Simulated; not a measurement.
**ZnO (P6_3mc): F_O, q = −1**

Wanted: the geometry of F_O at charge −1 in ZnO (P6_3mc), and the states that it brings. We take a cell of 72 host atoms with 1 O taken out and 1 F put in.

Main program and level: unnamed code; plane-wave PAW DFT, r2SCAN; relaxation and single points of a defect supercell at fixed charge in a uniform background.

### Step 1. Starting point

The cell holds 72 atoms: 36 Zn, 35 O and 1 F. Its edges and angles: a = 9.705 Å, b = 9.705 Å, c = 10.424 Å, α = 90.0°, β = 90.0°, γ = 120.0°. It derives from ZnO (space group P6_3mc). Nearest the centre at fractional (0.556, 0.444, 0.440): F35 at 0.00 Å, Zn30 at 1.97 Å, Zn62 at 1.97 Å, Zn38 at 1.97 Å, Zn33 at 1.98 Å, O32 at 3.21 Å, O28 at 3.21 Å, O64 at 3.21 Å. The cell carries charge −1.

Screening for the image-charge correction: ε∞ = (5.30, 5.30, 5.34), ε0 = (10.07, 10.07, 10.93), from a response run on this crystal (DFPT, PBEsol) at that run's own cell.

The cell's shortest repeat is 9.7 Å.

The run is spin-polarised, with the moment locked to 2 μB.

### Step 2. Geometry, r2SCAN

Each atom starts 0.05 Å or so off its site in a random direction: a symmetric start keeps its symmetry, and would miss off-centre moves and Jahn–Teller distortions. Forces are taken at one point at (¼, ¼, ¼). The cell holds 1 electron more than the neutral one, with a uniform background that keeps it neutral on the whole. The moment is locked at 2 μB to get this spin state; other moments, where tried, are runs of their own.

The input, qm1_M2.relax/input.yaml:

```yaml
crystal:
  lattice:
    - [9.70468648, 0.0, 0.0]
    - [-4.85234324, 8.40450503, 0.0]
    - [0.0, 0.0, 10.424417]
  atoms:
    - { symbol: Zn, position: [0.22222222, 0.11111111, 0.25020876] }
    - { symbol: Zn, position: [0.11111111, 0.22222222, 0.00020876] }
    - { symbol: O, position: [0.22222222, 0.11111111, 0.43994624] }
    - { symbol: O, position: [0.11111111, 0.22222222, 0.18994624] }
    - { symbol: Zn, position: [0.22222222, 0.11111111, 0.75020876] }
    - { symbol: Zn, position: [0.11111111, 0.22222222, 0.50020876] }
    - { symbol: O, position: [0.22222222, 0.11111111, 0.93994624] }
    - { symbol: O, position: [0.11111111, 0.22222222, 0.68994624] }
    - { symbol: Zn, position: [0.22222222, 0.44444444, 0.25020876] }
    - { symbol: Zn, position: [0.11111111, 0.55555556, 0.00020876] }
    - { symbol: O, position: [0.22222222, 0.44444444, 0.43994624] }
    - { symbol: O, position: [0.11111111, 0.55555556, 0.18994624] }
    - { symbol: Zn, position: [0.22222222, 0.44444444, 0.75020876] }
    - { symbol: Zn, position: [0.11111111, 0.55555556, 0.50020876] }
    - { symbol: O, position: [0.22222222, 0.44444444, 0.93994624] }
    - { symbol: O, position: [0.11111111, 0.55555556, 0.68994624] }
    - { symbol: Zn, position: [0.22222222, 0.77777778, 0.25020876] }
    - { symbol: Zn, position: [0.11111111, 0.88888889, 0.00020876] }
    - { symbol: O, position: [0.22222222, 0.77777778, 0.43994624] }
    - { symbol: O, position: [0.11111111, 0.88888889, 0.18994624] }
    - { symbol: Zn, position: [0.22222222, 0.77777778, 0.75020876] }
    - { symbol: Zn, position: [0.11111111, 0.88888889, 0.50020876] }
    - { symbol: O, position: [0.22222222, 0.77777778, 0.93994624] }
    - { symbol: O, position: [0.11111111, 0.88888889, 0.68994624] }
    - { symbol: Zn, position: [0.55555556, 0.11111111, 0.25020876] }
    - { symbol: Zn, position: [0.44444444, 0.22222222, 0.00020876] }
    - { symbol: O, position: [0.55555556, 0.11111111, 0.43994624] }
    - { symbol: O, position: [0.44444444, 0.22222222, 0.18994624] }
    - { symbol: Zn, position: [0.55555556, 0.11111111, 0.75020876] }
    - { symbol: Zn, position: [0.44444444, 0.22222222, 0.50020876] }
    - { symbol: O, position: [0.55555556, 0.11111111, 0.93994624] }
    - { symbol: O, position: [0.44444444, 0.22222222, 0.68994624] }
    - { symbol: Zn, position: [0.55555556, 0.44444444, 0.25020876] }
    - { symbol: Zn, position: [0.44444444, 0.55555556, 0.00020876] }
    - { symbol: F, position: [0.55555556, 0.44444444, 0.43994624] }
    - { symbol: O, position: [0.44444444, 0.55555556, 0.18994624] }
    - { symbol: Zn, position: [0.55555556, 0.44444444, 0.75020876] }
    - { symbol: Zn, position: [0.44444444, 0.55555556, 0.50020876] }
    - { symbol: O, position: [0.55555556, 0.44444444, 0.93994624] }
    - { symbol: O, position: [0.44444444, 0.55555556, 0.68994624] }
    - { symbol: Zn, position: [0.55555556, 0.77777778, 0.25020876] }
    - { symbol: Zn, position: [0.44444444, 0.88888889, 0.00020876] }
    - { symbol: O, position: [0.55555556, 0.77777778, 0.43994624] }
    - { symbol: O, position: [0.44444444, 0.88888889, 0.18994624] }
    - { symbol: Zn, position: [0.55555556, 0.77777778, 0.75020876] }
    - { symbol: Zn, position: [0.44444444, 0.88888889, 0.50020876] }
    - { symbol: O, position: [0.55555556, 0.77777778, 0.93994624] }
    - { symbol: O, position: [0.44444444, 0.88888889, 0.68994624] }
    - { symbol: Zn, position: [0.88888889, 0.11111111, 0.25020876] }
    - { symbol: Zn, position: [0.77777778, 0.22222222, 0.00020876] }
    - { symbol: O, position: [0.88888889, 0.11111111, 0.43994624] }
    - { symbol: O, position: [0.77777778, 0.22222222, 0.18994624] }
    - { symbol: Zn, position: [0.88888889, 0.11111111, 0.75020876] }
    - { symbol: Zn, position: [0.77777778, 0.22222222, 0.50020876] }
    - { symbol: O, position: [0.88888889, 0.11111111, 0.93994624] }
    - { symbol: O, position: [0.77777778, 0.22222222, 0.68994624] }
    - { symbol: Zn, position: [0.88888889, 0.44444444, 0.25020876] }
    - { symbol: Zn, position: [0.77777778, 0.55555556, 0.00020876] }
    - { symbol: O, position: [0.88888889, 0.44444444, 0.43994624] }
    - { symbol: O, position: [0.77777778, 0.55555556, 0.18994624] }
    - { symbol: Zn, position: [0.88888889, 0.44444444, 0.75020876] }
    - { symbol: Zn, position: [0.77777778, 0.55555556, 0.50020876] }
    - { symbol: O, position: [0.88888889, 0.44444444, 0.93994624] }
    - { symbol: O, position: [0.77777778, 0.55555556, 0.68994624] }
    - { symbol: Zn, position: [0.88888889, 0.77777778, 0.25020876] }
    - { symbol: Zn, position: [0.77777778, 0.88888889, 0.00020876] }
    - { symbol: O, position: [0.88888889, 0.77777778, 0.43994624] }
    - { symbol: O, position: [0.77777778, 0.88888889, 0.18994624] }
    - { symbol: Zn, position: [0.88888889, 0.77777778, 0.75020876] }
    - { symbol: Zn, position: [0.77777778, 0.88888889, 0.50020876] }
    - { symbol: O, position: [0.88888889, 0.77777778, 0.93994624] }
    - { symbol: O, position: [0.77777778, 0.88888889, 0.68994624] }
  host:
    repeats: [3, 3, 2]
    atoms:
      - { symbol: Zn, position: [0.66666667, 0.33333333, 0.50041752] }
      - { symbol: Zn, position: [0.33333333, 0.66666667, 0.00041752] }
      - { symbol: O, position: [0.66666667, 0.33333333, 0.87989248] }
      - { symbol: O, position: [0.33333333, 0.66666667, 0.37989248] }
total_charge: -1
basis:
  ecutwfc: 500
  xc_grid: 2
hamiltonian:
  xc: r2scan
  pseudopotentials: { kind: paw, paw: { folder: soft_1 } }
kpoints:
  mp_grid: { grid: [1, 1, 1], shift: [0.25, 0.25, 0.25] }
magnetization:
  spin_polarized: true
  initial_magnetization: 2
  spin_locking: { lock_magnetization: hard }
scf:
  occupations: { method: fixed }
  max_iter: 60
output:
  forces: true
  charged_corrections:
    epsilon: [5.3, 5.3, 5.34]
    static_epsilon: [10.07, 10.07, 10.93]
    defect_position: [0.555556, 0.444444, 0.439946]
relax:
  f_tol: 0.02
  max_steps: 80
  random_displacement: { amplitude: 0.05, seed: 9251 }
checkpoint:
  write: "../qm1_M2.relax.run"
  compress: false
  write_wavefunctions: true
  write_every: 100000
```

Launch:

```
> dft run input.yaml --threads 4 --pin off --max-ram 15073MiB --backend cpu --events-out ev --progress --plain --runs-dir out
```

Numbers of over 12 decimals in the logs are rounded to 6 here.

Output:

```text
[... repeated set-up lines and file paths are left out, and long positions are rounded to six places ...]
Warning: This run holds its total moment fixed (magnetization.spin_locking.lock_magnetization: hard) and mixes its density by anderson or broyden (scf.mixing.algorithm, typed or taken by auto). [...]
Engine: dft, aarch64-unknown-linux-gnu
Pseudopotentials: kind: paw
Pseudopotential: Zn, paw, valence charge 12, recommended cutoff 500 eV (meta_gga), soft_1/Zn.paw
Pseudopotential: O, paw, valence charge 6, recommended cutoff 500 eV (meta_gga), soft_1/O.paw
Pseudopotential: F, paw, valence charge 7, recommended cutoff 500 eV (meta_gga), soft_1/F.paw
Functional definition: r2SCAN
  parameter k0 = 0.174
  parameter k1 = 0.065
  parameter a1 = 4.9479
  exchange = r2scan_x(k0 = k0, k1 = k1, a1 = a1)
  correlation = r2scan_c
Crystal: 72 atoms, lattice volume = 850.248 Å³
Basis set: ecut = 500 eV, 21561 PW (Γ), exchange–correlation on 144×144×160 points (8 copies of the dense FFT grid, shifted against one another)
Bands: 398, of which v1, the nominal top of the filled ones, is band 325 counted from 1 (324 counted from 0)
Symmetry: 1 space group operations
k-points: 1
Non-local potential: Zn, projectors of the file, l = 0: 2, l = 1: 2, l = 2: 3, l = 3: 1
Non-local potential: O, projectors of the file, l = 0: 2, l = 1: 2, l = 2: 1
Non-local potential: F, projectors of the file, l = 0: 2, l = 1: 2, l = 2: 1
PAW form: soft (Blöchl's): semilocal exchange-correlation on the pseudo side does not see the compensation charge
PAW frozen core: Zn, regenerated for the run's functional (the file was generated under x = pbe(κ = 0.804, μ = 0.219515), c = pbe(β = 0.066725))
PAW frozen core: O, regenerated for the run's functional (the file was generated under x = pbe(κ = 0.804, μ = 0.219515), c = pbe(β = 0.066725))
PAW frozen core: F, regenerated for the run's functional (the file was generated under x = pbe(κ = 0.804, μ = 0.219515), c = pbe(β = 0.066725))
PAW one-centre angular grid: Zn, 590 points (default); XC on 160 Gauss nodes
PAW one-centre angular grid: O, 302 points (default); XC on 160 Gauss nodes
PAW one-centre angular grid: F, 302 points (default); XC on 160 Gauss nodes
Initial density: superposition of atomic densities (chi_scale 0.1, normalization cell, long waves kept (reshape's long-wave potential 0.38 eV rms))
Starting moments: Σ|m| = 2 μB on 72 of 72 sites
Initial wavefunctions: pseudopotential atomic-orbital guess
Functional: x = r2scan, c = r2scan; τ floored in thin density (d = 2e-4 eV/Å³)
SCF iter   1: F=—  HF=-140470.692479 eV  |F-HF|=—  |Δ(HF+E_count)|=         —  Δρ=6.90e-2 (↑6.44e-2 ↓6.90e-2)  dr2=1.05e2  dr2_τ=5.94e-1  dr2_m=5.98e-2  M=2.000 μB ∫|m|=2.001 μB  β_m=1.20  ethr=3.10e-3  ⟨swp⟩=4.0  Hψ=2910  notcnv=0  defer=140
preconditioner: auto → Resta (q_TF=auto, 2.609 Å⁻¹)  ε∞=5.7  [insulator: Δε(μ)=0.053 eV  Ē_g=14.929 eV  n_scr=242 (ndim 8)  ℏωp=32.5 eV  f_vac=0.000  ε∞_Penn≈5.7]
spin=Collinear: Resta preconditioning applied to the charge; magnetization (m = ρ↑ − ρ↓) channel mixes plain (no charge-response kernel on spin).
SCF iter   2: F=—  HF=-140450.573959 eV  |F-HF|=—  |Δ(HF+E_count)|=    2.01e1  Δρ=3.20e-2 (↑3.20e-2 ↓3.14e-2)  dr2=2.59e1  dr2_τ=1.51e-1  dr2_m=1.04e-2  M=2.000 μB ∫|m|=2.037 μB  β_m=1.20  ethr=3.10e-3  ⟨swp⟩=3.0  Hψ=1533  notcnv=0  defer=140  κ⁻¹=1.0e0(r=1)
SCF iter   3: F=—  HF=-140447.270447 eV  |F-HF|=—  |Δ(HF+E_count)|=    3.30e0  Δρ=1.33e-2 (↑1.30e-2 ↓1.33e-2)  dr2=6.27e0  dr2_τ=3.78e-2  dr2_m=8.89e-3  M=2.000 μB ∫|m|=2.076 μB  β_m=1.20  ethr=3.10e-3  ⟨swp⟩=2.0  Hψ=1455  notcnv=0  defer=139  κ⁻¹=6.0e-2(r=2)
SCF iter   4: F=—  HF=-140446.335623 eV  |F-HF|=—  |Δ(HF+E_count)|=   9.35e-1  Δρ=6.07e-3 (↑5.85e-3 ↓6.07e-3)  dr2=1.13e0  dr2_τ=1.18e-2  dr2_m=4.12e-3  M=2.000 μB ∫|m|=2.098 μB  β_m=1.20  ethr=9.64e-4  ⟨swp⟩=3.0  Hψ=1524  notcnv=0  defer=141  κ⁻¹=1.0e-2(r=3)
SCF iter   5: F=—  HF=-140446.492587 eV  |F-HF|=—  |Δ(HF+E_count)|=   1.57e-1  Δρ=3.76e-3 (↑3.76e-3 ↓3.51e-3)  dr2=2.38e-1  dr2_τ=2.04e-3  dr2_m=2.14e-3  M=2.000 μB ∫|m|=2.095 μB  β_m=1.20  ethr=1.74e-4  ⟨swp⟩=3.0  Hψ=1423  notcnv=0  defer=142  κ⁻¹=1.5e-3(r=4)
SCF iter   6: F=—  HF=-140446.636172 eV  |F-HF|=—  |Δ(HF+E_count)|=   1.44e-1  Δρ=2.06e-3 (↑1.95e-3 ↓2.06e-3)  dr2=7.61e-2  dr2_τ=6.01e-4  dr2_m=7.56e-4  M=2.000 μB ∫|m|=2.094 μB  β_m=1.20  ethr=3.66e-5  ⟨swp⟩=3.0  Hψ=1317  notcnv=0  defer=142  κ⁻¹=6.6e-4(r=5)
SCF iter   7: F=—  HF=-140446.630428 eV  |F-HF|=—  |Δ(HF+E_count)|=   5.74e-3  Δρ=7.55e-4 (↑7.48e-4 ↓7.55e-4)  dr2=1.48e-2  dr2_τ=1.74e-4  dr2_m=1.24e-4  M=2.000 μB ∫|m|=2.093 μB  β_m=1.20  ethr=1.17e-5  ⟨swp⟩=3.0  Hψ=1318  notcnv=0  defer=142  κ⁻¹=1.1e-4(r=6)
SCF iter   8: F=—  HF=-140446.623029 eV  |F-HF|=—  |Δ(HF+E_count)|=   7.40e-3  Δρ=3.98e-4 (↑3.98e-4 ↓3.86e-4)  dr2=2.16e-3  dr2_τ=2.49e-5  dr2_m=1.98e-5  M=2.000 μB ∫|m|=2.093 μB  β_m=1.20  ethr=2.28e-6  ⟨swp⟩=2.0  Hψ=1314  notcnv=0  defer=142  κ⁻¹=4.0e-5(r=7)
SCF iter   9: F=—  HF=-140446.629225 eV  |F-HF|=—  |Δ(HF+E_count)|=   6.20e-3  Δρ=3.03e-4 (↑3.03e-4 ↓3.03e-4)  dr2=1.04e-3  dr2_τ=8.82e-6  dr2_m=2.70e-6  M=2.000 μB ∫|m|=2.093 μB  β_m=1.20  ethr=3.33e-7  ⟨swp⟩=2.0  Hψ=1450  notcnv=0  defer=142  κ⁻¹=2.5e-6(r=8)
[...]
relax step   6: F+E_penalty+E_count = -140448.20017977 eV  Δ(F+E_penalty+E_count) = -5.841e-4 eV  max|allowed force component| = 7.610e-3 eV/Å  Δτ_max = 0.0061 Å  (9 SCF iters, accepted)
NSCF: frozen V_eff on 1 k-points
the band table was solved once a step of the walk had ended and its energy, with any forces and stress, was formed, with the checks that follow a solve (3104 applications of the Hamiltonian). They found nothing against the state; [...]
iter 1 solved again at ethr=3.63e-12 eV; its pass at ethr=3.10e-3 eV (dr2=2.36e-8 eV) is discarded
SCF iter   1: F=—  HF=-140448.200180 eV  |F-HF|=—  |Δ(HF+E_count)|=         —  Δρ=1.21e-6 (↑1.21e-6 ↓1.12e-6)  dr2=2.36e-8  dr2_τ=3.68e-10  dr2_m=3.13e-10  M=2.000 μB ∫|m|=2.082 μB  β_m=1.20  ethr=3.63e-12  ⟨swp⟩=3.0  Hψ=2857  notcnv=0
SCF iter   2: F=-140448.200180 eV  HF=-140448.200180 eV  |F-HF|=5.01e-9  |Δ(HF+E_count)|=   6.23e-9  Δρ=8.39e-7 (↑8.39e-7 ↓8.35e-7)  dr2=1.46e-8  dr2_τ=1.79e-10  dr2_m=1.51e-11  M=2.000 μB ∫|m|=2.082 μB  ethr=3.63e-12  ⟨swp⟩=2.0  Hψ=1454  notcnv=0
SCF 7 converged in 2 iterations: F = -140448.200180 eV  dr2 = 1.46e-8
NSCF: frozen V_eff on 1 k-points
the band table was solved once a step of the walk had ended and its energy, with any forces and stress, was formed, with the checks that follow a solve (2236 applications of the Hamiltonian). They found nothing against the state; [...]
SCF converged after 2 iterations
Stability not checked: this state was not tested for a lower state beside it, because the mixer in use, unlike msr1, does not test its closes by its own steps (another_mixer; see scf.mixing.algorithm and scf.lower_state_search)
Magnetization: 2.0000 μB (326.0000 up, 324.0000 down)
Absolute magnetization: 2.1160 μB (∫|ρ↑−ρ↓|, with the PAW one-centre terms)
Spin contamination: 0.0007 ħ² per cell (⟨S²⟩ above its minimum at these occupations)
Per-site moments (μB) at R_I (Å): [(0.00440359, 0.810462), (0.00262017, 0.810771), (0.029057, 0.796885), [... 69 left out ...]
Free energy (F): -140448.200180 eV
Harris-Foulkes:  -140448.200180 eV  (|F-HF|=5.01e-9)
Internal energy: -140448.200180 eV  (E = F + TS)
E sigma→0 (E₀):  -140448.200180 eV
Fermi energy:    9.828704 (↑ 10.183082, ↓ 6.727928) eV
--- Per-component energies (eV) ---
  E_band       = 835.637919
  E_kinetic    = 11392.816934
  E_local      = -80291.626390  (includes V_loc(G=0)·N_el)
  E_nonlocal   = 31849.888381
  E_hartree    = 30284.959711
  E_xc         = -5062.553311
  E_vxc        = -5513.243865  (∫ρ·V_xc dr)
  E_paw        = -75049.066482  (= ΣΔE_a)
  E_vpaw       = -17497.704561  (= ΣTr[D̂ρ^β])
  E_aug_tail   = 0.011661  (compensation charges beyond the density's cutoff)
  E_vtau       = 325.576591  (kinetic-family band-sum trace: ∫τ·v_τ [+ j·A + Jᵃ·Aᵃ] dr)
  E_ewald      = -53564.907146
  E_core_change = -7.723538  (= ΣΔE_core)
  E_smearing   = -0.000000  (= −TS)
  E_closure    = -0.000000  (closes the sum)
  E_deformation_potential = -14.118851  (in the stress; not in F)
  Σ components = -140448.200180   (vs F -140448.200180, Δ=0.00e0)
--- Forces (eV/Å), atoms counted from 1 ---
  atom   1  Zn     0.00030721    -0.00391771    -0.00063076
  atom   2  Zn    -0.00153419     0.00254883    -0.00132796
  [... 25 atoms left out ...]
  atom  28  O     -0.00171409     0.00518801     0.00040823
  [... 1 atom left out ...]
  atom  30  Zn     0.00218328    -0.00660856    -0.00113976
  [... 1 atom left out ...]
  atom  32  O     -0.00184866    -0.00019651    -0.00103637
  atom  33  Zn     0.00084769     0.00304458     0.00133651
  [... 1 atom left out ...]
  atom  35  F     -0.00204776     0.00081277    -0.00099983
  [... 2 atoms left out ...]
  atom  38  Zn    -0.00136872    -0.00003850    -0.00581191
  [... 1 atom left out ...]
  atom  40  O      0.00008502     0.00002926     0.00414722
  [... 19 atoms left out ...]
  atom  60  O     -0.00602054     0.00067736    -0.00128266
  [... 1 atom left out ...]
  atom  62  Zn     0.00562156     0.00018520    -0.00335194
  [... 1 atom left out ...]
  atom  64  O      0.00172809     0.00196360     0.00045420
  [... 8 atoms left out ...]
  max |Σ_I F_I| component: 1.28e-2 eV/Å
--- Charged-cell corrections in eV (Makov–Payne, q = -1.000 e, ε = [10.070, 10.070, 10.930]) ---
  F (periodic)     = -140448.200180  (uncorrected; the corrections below are reported, never added to it)
  E_corr1          = +0.209311  (monopole, q²α_M/2ε̄L, of the cell on which ε is isotropic)
  F Makov-Payne    = -140447.990868  (F + E_corr1; no measured alignment; for a localised charge, not one spread in a band: unchecked)
  no potential alignment in this run, which stands beside a crystal: run the host's input off dft write-host-input, and read the two finished runs by dft place-levels (neither reads a slab, a wire or a sheet, whose cell leaves a vacuum)
--- Band table (eV) ---
  k-point 0 ↑: bands = ["-18.1844", "-12.1290", "-12.0181", "-12.0035", [... 390 left out ...] "17.7414", "17.7654", "17.7806", "17.8844"]
  k-point 0 ↓: bands = ["-18.1483", "-12.0811", "-11.9726", "-11.9512", [... 390 left out ...] "17.7996", "17.8282", "17.8344", "17.9507"]
--- Relaxed structure (6 steps of the walk, 5 accepted, 0 SCFs on fresh bases) ---
  F+E_penalty+E_count = -140448.20017977 eV   max|allowed force component| = 7.610e-3 eV/Å
  atoms:
    - { symbol: Zn, position: [0.220441, 0.109143, 0.248309] }
    - { symbol: Zn, position: [0.110308, 0.220888, 0.000390] }
    [... 25 atoms left out ...]
    - { symbol: O, position: [0.443413, 0.219708, 0.189194] }
    [... 1 atom left out ...]
    - { symbol: Zn, position: [0.434231, 0.202330, 0.505387] }
    [... 1 atom left out ...]
    - { symbol: O, position: [0.444440, 0.221626, 0.691102] }
    - { symbol: Zn, position: [0.555066, 0.443041, 0.231737] }
    [... 1 atom left out ...]
    - { symbol: F, position: [0.553768, 0.444511, 0.438833] }
    [... 2 atoms left out ...]
    - { symbol: Zn, position: [0.434686, 0.564432, 0.506629] }
    [... 1 atom left out ...]
    - { symbol: O, position: [0.443855, 0.555246, 0.691838] }
    [... 19 atoms left out ...]
    - { symbol: O, position: [0.778484, 0.554873, 0.189123] }
    [... 1 atom left out ...]
    - { symbol: Zn, position: [0.795960, 0.564096, 0.505497] }
    [... 1 atom left out ...]
    - { symbol: O, position: [0.776704, 0.553880, 0.691143] }
    [... 8 atoms left out ...]
```

The job ended after 8.5 min (4 threads of Arm Neoverse V2, shared host; peak memory 5.1 GiB; 34 min of CPU time).

Relaxation path:

| step | energy less that of the first step (eV) | largest force component (eV/Å) |
| --- | --- | --- |
| 1 | 0.0000 | 1.8391 |
| 2 | -0.8742 | 1.1057 |
| 3 | -1.5569 | 0.0963 |
| 4 | -1.5532 | 0.1394 |
| 5 | -1.5662 | 0.0209 |
| 6 | -1.5667 | 0.0076 |

Relaxation step 4 was tried and not accepted.

The atoms that moved most (Å, from the sites as typed, ahead of the random displacement, the mean shift of all atoms taken out):

| atom | dx | dy | dz | length |
| --- | --- | --- | --- | --- |
| Zn33 | 0.001 | -0.005 | -0.194 | 0.194 |
| Zn38 | -0.138 | 0.081 | 0.066 | 0.174 |
| Zn30 | -0.003 | -0.160 | 0.053 | 0.169 |
| Zn62 | 0.134 | 0.079 | 0.054 | 0.165 |
| Zn26 | -0.003 | -0.020 | -0.025 | 0.032 |
| Zn58 | 0.012 | 0.008 | -0.026 | 0.030 |
| Zn45 | 0.008 | 0.012 | 0.024 | 0.028 |
| Zn13 | -0.005 | -0.010 | 0.024 | 0.026 |

The largest force component ends at 0.0076 eV/Å, within the tolerance of 0.02 eV/Å. The energy fell by 1.57 eV, counted from the randomly displaced start.

Neighbours of F35 at the end:

| atom | distance (Å) |
| --- | --- |
| Zn38 | 2.129 |
| Zn30 | 2.150 |
| Zn62 | 2.151 |
| Zn33 | 2.159 |
| O36 | 3.190 |
| O28 | 3.216 |
| O60 | 3.216 |
| O11 | 3.223 |
| O40 | 3.224 |
| O43 | 3.226 |
| O32 | 3.229 |
| O64 | 3.229 |
| O3 | 3.235 |
| O67 | 3.235 |
| O27 | 3.258 |
| Zn37 | 3.261 |

(Continued in part 2 of 2.)

[Logs are printed without paths, hosts, clocks, repeated set-up lines and the standing remarks that a program may print on its own settings, such as how far it seeks lower states.]

[Hosts, paths, dates, database ids (printed as entryN), source tags and the programs' standing remarks are cut or masked in the printed files.]

[A defect's name tells the site on which it was built; relaxed atoms can leave that site.]

[For some hosts the program warned that the k-mesh of the response run may be too coarse for force constants and the static dielectric constant; such warnings are not shown here.]
